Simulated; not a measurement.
# The substitutional impurity Lu_Sn in SnO2 (P4_2/mnm) at charge 0, part 2 of 2

Wanted: the geometry of Lu_Sn at charge 0 in SnO2 (P4_2/mnm), and the states that it brings. We take a cell of 72 host atoms with 1 Sn taken out and 1 Lu put in.

Plane-wave PAW DFT, r2SCAN; relaxation and single points of a defect supercell.

So far: Set-up; Relaxation, r2SCAN.

## Step 3: Single point on the relaxed structure

Level of this step: plane-wave PAW DFT, r2SCAN; single point of a neutral defect supercell on the structure relaxed with r2SCAN; PAW set soft_1.

Defect states can disperse in a cell of this size, so the energy is taken again at a 2×2×2 shifted mesh, on the relaxed structure. This run also reports how far each state near the gap is spread, and the spin density at the nuclei.

The sampling is now a 2×2×2 shifted mesh.

q0_M1.point/input.yaml reads:

```yaml
crystal:
  checkpoint: "../q0_M1.relax.run"
  host: checkpoint
basis:
  ecutwfc: 500
  xc_grid: 2
hamiltonian:
  xc: r2scan
  pseudopotentials: { kind: paw, paw: { folder: soft_1 } }
kpoints:
  mp_grid: { grid: [2, 2, 2], shift: [0.5, 0.5, 0.5] }
magnetization:
  spin_polarized: true
  initial_magnetization: 1
  spin_locking: { lock_magnetization: hard }
scf:
  occupations: { method: fermi_dirac, width: 0.01 }
  max_iter: 100
output:
  forces: true
  eigenvalues: true
  charged_corrections:
    epsilon: [4.6, 4.6, 4.91]
    static_epsilon: [13.48, 13.48, 10.42]
    defect_position: [0.5, 0.5, 0.666667]
  eigenstates: { localisation: true }
  populations: true
  efg: {}
checkpoint:
  read: "../q0_M1.relax.run"
  write: "../q0_M1.point.run"
  compress: false
  write_wavefunctions: false
  write_every: 100000
```

Launch:

```
> dft run input.yaml --threads 4 --pin off --max-ram 15073MiB --backend cpu --events-out ev --progress --plain --runs-dir out
```

Numbers of over 12 decimals in the logs are rounded to 6 here.

Log:

```text
[...]
crystal.checkpoint: the structure is that of <dir>, a `relax` run, at its step 5: its result, under r2scan at a charge of 0 e; 72 atoms read, 0 with a starting moment; crystal.structure_sha256 for this input is
Lu: projections on atomic orbitals take those of the free atom [Kr 4d10] 4f14 5s2 5p6 5d1 6s2, of charge +0.00 (hamiltonian.pseudopotentials.projection_atoms); the dataset's partial waves leave at most 4.6e-5 of an orbital's norm unspanned inside its sphere
Sn, Lu: output.efg is read without spin–orbit coupling, which moves field gradients at and beside such atoms by some per cent and up to a factor of two; PAW files take it under magnetization.noncollinear and magnetization.spin_orbit
[...]
Crystal: 72 atoms, lattice volume = 869.415 Å³
Basis set: ecut = 500 eV, 22119 PW (Γ), exchange–correlation on 144×144×144 points (8 copies of the dense FFT grid, shifted against one another)
Bands: 390, of which v1, the nominal top of the filled ones, is band 318 counted from 1 (317 counted from 0)
Symmetry: 1 space group operations
[...]
k-points: 4 of 8 (time reversal used)
[...]
Stability of the state it starts from, as read at its close in the collinear treatment: not read, because the mixer in use, unlike msr1, does not test its closes by its own steps (another_mixer); its run was given moments
Starting moments: Σ|m| = 1 μB on 72 of 72 sites; this step starts from the density that it was given
[...]
SCF iter  13: F=-180938.809595 eV  HF=-180938.809595 eV  |F-HF|=5.82e-11  |Δ(HF+E_count)|=  3.49e-10  Δρ=3.07e-7 (↑2.24e-7 ↓3.07e-7)  dr2=1.67e-9  dr2_τ=2.13e-11  dr2_m=1.32e-10  M=1.000 μB ∫|m|=1.183 μB  ethr=2.21e-12  ⟨swp⟩=3.5  Hψ=8232  notcnv=0
SCF 1 converged in 13 iterations: F = -180938.809595 eV  dr2 = 1.67e-9
[...]
this state was not tested for a lower state beside it, because the mixer in use, unlike msr1, does not test its closes by its own steps (another_mixer; see scf.mixing.algorithm and scf.lower_state_search)
SCF converged after 13 iterations
Magnetization: 1.0000 μB (318.0000 up, 317.0000 down)
Absolute magnetization: 1.1841 μB (∫|ρ↑−ρ↓|, with the PAW one-centre terms)
[...]
Per-site moments (μB) at R_I (Å): [(-0.000533809, 0.848248), (-0.000457015, 0.846491), (0.016930, 0.848283), [... 69 left out ...]
Free energy (F): -180938.809595 eV
[...]
Internal energy: -180938.808907 eV  (E = F + TS)
E sigma→0 (E₀):  -180938.809251 eV
Entropy (-TS):   -0.000688 eV (-0.010 meV/atom)
Fermi energy:    8.873470 (↑ 10.419398, ↓ 8.870397) eV
[...]
--- Forces (eV/Å), atoms counted from 1 ---
  atom   1  Sn    -0.00486671    -0.00316181     0.00761783
  atom   2  Sn     0.00229891     0.00080876     0.02454249
  [... 15 atoms left out ...]
  atom  18  O      0.02596737     0.02488156     0.00355240
  [... 9 atoms left out ...]
  atom  28  O      0.01250583     0.00131616     0.04047849
  [... 5 atoms left out ...]
  atom  34  O      0.00100200    -0.00958971    -0.04154742
  [... 10 atoms left out ...]
  atom  45  O     -0.00202607     0.01532016     0.04030955
  [... 5 atoms left out ...]
  atom  51  O     -0.01480641     0.00306369    -0.04015946
  [... 2 atoms left out ...]
  atom  54  O     -0.00915372    -0.00668532    -0.00174757
  [... 1 atom left out ...]
  atom  56  Sn     0.00742055     0.00513711     0.03980132
  [... 5 atoms left out ...]
  atom  62  Sn    -0.00479022    -0.00680443    -0.04332104
  [... 5 atoms left out ...]
  atom  68  Lu     0.00226749     0.00277050     0.00290264
  [... 2 atoms left out ...]
  atom  71  O     -0.02440779    -0.02363870     0.00109699
  [... 1 atom left out ...]
  max |Σ_I F_I| component: 1.34e-3 eV/Å
--- PAW observables at the nuclei: V_zz in 10²¹ V/m², potentials from the cell's mean, atoms counted from 1 ---
  [... 34 lines on atoms farther from the defect left out ...]
  atom  18  O  V_zz =    +7.113905   η = 0.8554   by run symmetry: allowed
            electrostatic potential = -627.436765 V   contact ρ = 2155.525511 e/Å³   contact ρ_s (e/Å³): all electrons +0.042956, valence +0.108872
  [... 18 lines on atoms farther from the defect left out ...]
  atom  28  O  V_zz =    +8.295042   η = 0.3225   by run symmetry: allowed
[...]
atom  34  O  V_zz =    +8.291409   η = 0.3215   by run symmetry: allowed
[...]
atom  45  O  V_zz =    +8.294057   η = 0.3222   by run symmetry: allowed
[...]
atom  51  O  V_zz =    +8.294407   η = 0.3225   by run symmetry: allowed
[...]
atom  54  O  V_zz =    -9.629819   η = 0.1349   by run symmetry: allowed
[...]
atom  56  Sn V_zz =    -4.053751   η = 0.6481   by run symmetry: allowed
[...]
atom  62  Sn V_zz =    -4.052074   η = 0.6486   by run symmetry: allowed
[...]
atom  68  Lu V_zz =   +18.726999   η = 0.3203   by run symmetry: allowed
[...]
atom  71  O  V_zz =    +7.090716   η = 0.8500   by run symmetry: allowed
[...]
--- Band table (eV; the first three rows and the last of 8) ---
[...]
[... further k-points left out ...]
--- Löwdin populations: 72 sites ---
  site symbol       q [e]    m [muB]
     0     Sn     12.1403    -0.0031
     1     Sn     12.1385    -0.0025
  [... 15 atoms left out ...]
    17      O      6.8054     0.0421
  [... 9 atoms left out ...]
    27      O      6.8118     0.0562
  [... 5 atoms left out ...]
    33      O      6.8117     0.0565
  [... 10 atoms left out ...]
    44      O      6.8118     0.0563
  [... 5 atoms left out ...]
    50      O      6.8118     0.0563
  [... 2 atoms left out ...]
    53      O      6.8538     0.0191
  [... 1 atom left out ...]
    55     Sn     12.1242    -0.0051
  [... 5 atoms left out ...]
    61     Sn     12.1242    -0.0051
  [... 5 atoms left out ...]
    67     Lu     23.8769     0.0116
  [... 2 atoms left out ...]
    70      O      6.8049     0.0435
  [... 1 atom left out ...]
  spilling = 0.004870 (of n_electrons = 635.000000)
```

Wall time 8 min (4 threads of Arm Neoverse V2, shared host); peak memory 8.3 GiB; 31 min of CPU time.

Under r2SCAN at a 2×2×2 shifted mesh the largest force component on this structure is 0.04 eV/Å.

States next to the filling edge at the first k-point, on the run's own zero (eigenstates.tsv). The participation number counts the atoms that a state is spread over, of 72; bands count from 0.

```
spin  band  energy (eV)  occupation  participation  largest share on  share
down   311        8.512        1.00           12.3              Lu68   0.25
down   312        8.533        1.00           29.8              Lu68   0.08
down   313        8.562        1.00           32.2               O71   0.06
down   314        8.710        1.00           13.3               O34   0.12
down   315        8.801        1.00            7.8              Lu68   0.31
down   316        8.824        0.99            8.0              Lu68   0.30
down   317        8.919        0.01           41.8               O34   0.05
down   318       12.037        0.00           68.4               Sn1   0.02
down   319       13.461        0.00           46.7              Sn50   0.04
down   320       13.634        0.00           49.6              Sn14   0.04
down   321       13.755        0.00           60.7               Sn7   0.03
  up   312        8.465        1.00           34.3               O71   0.06
  up   313        8.479        1.00            7.0              Lu68   0.34
  up   314        8.566        1.00           16.5              Lu68   0.11
  up   315        8.717        1.00            7.5              Lu68   0.31
  up   316        8.745        1.00            6.9              Lu68   0.34
  up   317        8.814        1.00           47.1               O34   0.03
  up   318       12.019        0.00           68.3               Sn1   0.02
  up   319       13.444        0.00           46.7              Sn50   0.04
  up   320       13.616        0.00           49.5              Sn14   0.04
  up   321       13.741        0.00           60.8               Sn7   0.03
  up   322       14.181        0.00           57.6              Sn13   0.03
```

Under r2SCAN at the first k-point of a 2×2×2 shifted mesh, the highest filled state is spin down, spread over 8 of 72 atoms, and the lowest empty one, 0.10 eV above it, is spin down, spread over 42 of 72 atoms.

Löwdin populations of the atoms near the centre, and their excess over far atoms of the same element, which can also hold differences between inequivalent host sites (the log counts sites from 0):

```
atom  distance from the centre (Å)  electrons  excess
Lu68                          0.01     23.877       -
 O71                          2.15      6.805  -0.053
 O18                          2.15      6.805  -0.053
 O45                          2.17      6.812  -0.046
 O51                          2.18      6.812  -0.046
 O28                          2.18      6.812  -0.046
 O34                          2.18      6.812  -0.046
Sn62                          3.21     12.124  -0.015
```

The largest moments in the atoms' spheres: O34 0.05, O51 0.05, O45 0.05, O28 0.05, O71 0.04, O18 0.04 μB.

Contact couplings A = (2/3) μ0 ge μB gN μN ρs / (2S h), for each element's most abundant magnetic isotope:

```
atom  isotope  distance from the centre (Å)  contact spin density (e/Å³)  A (MHz)
Sn56    119Sn                          3.21                       -0.250     62.0
Sn62    119Sn                          3.21                       -0.249     61.9
Sn31    119Sn                          3.74                       -0.205     51.0
Sn43    119Sn                          3.73                       -0.205     50.9
Sn49    119Sn                          3.73                       -0.205     50.9
Sn25    119Sn                          3.74                       -0.205     50.9
Sn67    119Sn                          3.75                       -0.193     47.9
Sn61    119Sn                          3.74                       -0.193     47.8
 Sn7    119Sn                          3.75                       -0.191     47.5
Sn13    119Sn                          3.75                       -0.191     47.3
```

From the caveats of place-levels on the r2SCAN run of this state at a 2×2×2 shifted mesh, each cut to its opening words:

- charge 0 (1 μB): flagged: stability check not made

## Step 4: Outcome

| Item | Value |
| --- | --- |
| charge | 0 |
| total moment | 1.00 μB, locked in the input |
| energy gained in the first finished relaxation of this state as set up | 2.43 eV, from the randomly displaced start |
| largest displacement from the ideal sites | 0.12 Å |
| neighbours of Lu68 | O 2.15, O 2.15, O 2.18, O 2.18, O 2.18, O 2.18 Å |
| move of Lu68 off its site | 0.00 Å |
| highest filled state at the first k-point | spin down, spread over 8 of 72 atoms |
| lowest empty state at the first k-point | 0.10 eV above it, spin down, spread over 42 of 72 atoms |
| largest moment in an atom's sphere | 0.05 μB on O34; 3 others come within a tenth of that |

What this shows: At charge 0 the cell relaxes by 2.43 eV from its start (a figure that depends in part on that start) in its first finished relaxation; after the last one (r2SCAN) atoms stand up to 0.12 Å from the ideal sites; at the first k-point the highest filled state is spread over 8 of 72 atoms and the lowest empty one lies 0.10 eV above it. place-levels (r2SCAN) holds charge 0 at 1 μB, and puts (+1/0) at 0.00 eV (with band filling) and (0/−1) at 0.05 eV above the valence top, with a gap of 1.80 eV. The energy fell by 2.433 eV from the randomly displaced start; against the sites as typed, O51 ends farthest off, by 0.12 Å, once the mean shift is taken out. Under r2SCAN the spin or a carrier reads as spread out; as far as it is, those hyperfine couplings shrink as the cell grows and aren't those of a centre alone. Limits: r2SCAN makes the gap too small and tends to spread out bound carriers; spin–orbit coupling, which can matter with heavy atoms, is left out.

[Logs are printed without paths, hosts, clocks, repeated set-up lines and the standing remarks that a program may print on its own settings, such as how far it seeks lower states.]

[Hosts, paths, dates, database ids (printed as entryN), source tags and the programs' standing remarks are cut or masked in the printed files.]

[A defect's name tells the site on which it was built; relaxed atoms can leave that site.]

[For some hosts the program warned that the k-mesh of the response run may be too coarse for force constants and the static dielectric constant; such warnings are not shown here.]
